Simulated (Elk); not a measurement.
## BeS: second-harmonic generation and kin

Aim: the second-order susceptibility of BeS, which has no centre of inversion. The cell comes from an older database entry, whose edges can differ from later determinations, mostly by under a per cent.

Calculated with Elk 11.2.3 (patched build); DFT, PBE, all-electron APW+lo, Dirac cores, scalar-relativistic bands, independent-particle optical response without local fields.

Most raw output is cut from this account.

The database entry behind the starting cell differs from later determinations by our own check (0.1 to 0.3 % short, probably kX units), so it need not match the best structure at ambient conditions.

## Step 1: The starting structure

The structure is cubic, space group F-43m (No. 216). The conventional cell has a = 4.850 Å, b = 4.850 Å, c = 4.850 Å, α = 90.00°, β = 90.00°, γ = 90.00°. S has 4 Be at 2.10 Å nearest. Nearest to Be lie 4 S at 2.10 Å. Farther neighbours and most contacts between anions are not listed.

## Step 2: Ground state

The self-consistent density comes first; it also tells whether there is a gap, which decides the occupations and the need for a Drude term.

This step: DFT, PBE, all-electron APW+lo, Dirac cores, scalar-relativistic bands, ground state (Elk 11.2.3 (patched build)).

Input file elk.in:

```
tasks
  0
  120

xctype
  20

nempty
  14

lorbcnd
  .true.

rgkmax
  7.0

swidth
  0.0018375

maxscl
  100

epsengy
  1e-05

sppath
  './'

avec
  0.000000000000 4.582585852217 4.582585852217
  4.582585852217 0.000000000000 4.582585852217
  4.582585852217 4.582585852217 0.000000000000

atoms
  2
  'S.in'
  1
  0.750000000000 0.750000000000 0.750000000000   0.000 0.000 0.000
  'Be.in'
  1
  0.000000000000 0.000000000000 0.000000000000   0.000 0.000 0.000

ngridk
  12 12 12
```

Command:

```console
> OMP_NUM_THREADS=4 elk
```

Wall time 14 s (4 threads of Arm Neoverse V2, shared host); peak memory 0.1 GiB; 53 s of CPU time.

This step gave:

* total energy: -414.0 Ha
* Fermi energy: 5.131 eV
* DOS at the Fermi level: 2.00e-9 states/eV/cell
* gap on the k-mesh: 3.121 eV
* direct gap on the mesh: 5.695 eV

There is a gap, 3.12 eV on this mesh (points off the mesh can give less).

## Step 3: Independent particles

With the density converged, the vertical transitions are summed over the zone.

This step: DFT, PBE, all-electron APW+lo, Dirac cores, scalar-relativistic bands, independent-particle optical response without local fields (Elk 11.2.3 (patched build)).

elk.in: that of step 2 with these lines changed.

```diff
@@ -1,4 +1,6 @@
 tasks
-  0
-  120
+  121
+
+optcomp
+  1 1
 
@@ -17,9 +19,7 @@
 swidth
-  0.0018375
+  0.0055124
 
-maxscl
-  100
-
-epsengy
-  1e-05
+wplot
+  400 100 0
+  0.0 0.80849
```

Command:

```console
> OMP_NUM_THREADS=4 elk
```

The job ended after 1.4 s (4 threads; peak memory 0.04 GiB; 5.4 s of CPU time).

This step gave:

| Property | Result |
| --- | --- |
| electronic dielectric constant ε∞, mean over x, y and z (by symmetry where fewer were run) | 5.540 |
| main peak of Im epsilon, first axis | 6.939 eV |

Values under the direct gap are tails of Lorentzian lines. The Im ε, E ∥ x by photon energy; read off at these points:

photon energy (eV), Im ε, E ∥ x and a bar:
```
        0        0.0 
        1        0.0 
        2        0.1 
        3        0.1 
        4        0.2 
        5        0.6 #
        6        8.3 ##############
        7       18.5 ##############################
        8        9.8 ################
        9        5.8 #########
       10        4.0 ######
       11        1.8 ###
       12        2.4 ####
       13        1.2 ##
       14        0.9 #
       15        0.8 #
       16        0.5 #
       17        0.6 #
       18        0.3 #
       19        0.3 #
       20        0.4 #
       21        0.2
```

The Im ε, E ∥ x has its highest peak at 6.93 eV. 

## Step 4: Second-harmonic generation

The second-order response, which needs sums over three bands.

This step: DFT, PBE, all-electron APW+lo, Dirac cores, scalar-relativistic bands, independent-particle second-harmonic generation (Elk 11.2.3 (patched build)).

elk.in: that of step 3 with these lines changed.

```diff
@@ -1,6 +1,6 @@
 tasks
-  121
+  125
 
 optcomp
-  1 1
+  1 2 3
 
@@ -19,7 +19,7 @@
 swidth
-  0.0055124
+  0.0018375
 
 wplot
-  400 100 0
-  0.0 0.80849
+  240 100 0
+  0.0 0.2205
```

Command:

```console
> OMP_NUM_THREADS=4 elk
```

Run time: 1.4 s. Hardware: 4 threads; peak memory 0.04 GiB.

Read-outs, printed or worked out from the files:

```
largest chi(2) component at low energy : 5.729 pm/V
largest chi(2) at a resonance          : 158.8 pm/V
```

Table of |χ(2)(−2ω;ω,ω)|, xyz by pump photon energy:

| pump photon energy (eV) | \|χ(2)(−2ω;ω,ω)\|, xyz (pm/V) |
| --- | --- |
| 0.2 | 5.75 |
| 0.4 | 5.83 |
| 0.6 | 5.97 |
| 0.8 | 6.17 |
| 1.0 | 6.44 |
| 1.2 | 6.81 |
| 1.4 | 7.27 |
| 1.6 | 7.88 |
| 1.8 | 8.68 |
| 2.0 | 9.72 |
| 2.2 | 11.1 |
| 2.4 | 13.0 |
| 2.6 | 15.3 |
| 2.8 | 15.6 |
| 3.0 | 71.7 |
| 3.2 | 74.8 |
| 3.4 | 44.8 |
| 3.6 | 70.0 |
| 3.8 | 104 |
| 4.0 | 114 |
| 4.2 | 56.7 |
| 4.4 | 65.0 |
| 4.6 | 28.1 |
| 4.8 | 10.8 |
| 5.0 | 23.7 |
| 5.2 | 20.0 |
| 5.4 | 22.4 |
| 5.6 | 51.5 |
| 5.8 | 101 |

## Step 5: What came out

* electronic dielectric constant ε∞, mean over x, y and z (by symmetry where fewer were run) (independent particles): 5.54
* main peak of Im epsilon, first axis: 6.94 eV
* largest chi(2) component at low energy (second-harmonic generation, xyz): 5.73 pm/V

The largest component at low energy is 5.73 pm/V; the highest resonance of the components run reaches 159 pm/V on the program's fine grid, a height that hangs on mesh and broadening. Excitons and phonon-assisted transitions are missing, and so are local fields; PBE gaps are as a rule too small, which pulls the onset down and ε∞ up. The sum runs over mesh points, so small or evenly spaced maxima can still be ripples of the mesh. These are independent-particle sums without local fields or excitons, and a gap that is too small makes χ(2) too large.

[Machine, clock and banner lines and Python warnings are left out of the logs.]

[Logs are printed without paths, hosts, clocks, repeated set-up lines and the standing remarks that a program may print on its own settings, such as how far it seeks lower states.]

[Hosts, paths, dates, database ids (printed as entryN), source tags and the programs' standing remarks are cut or masked in the printed files.]
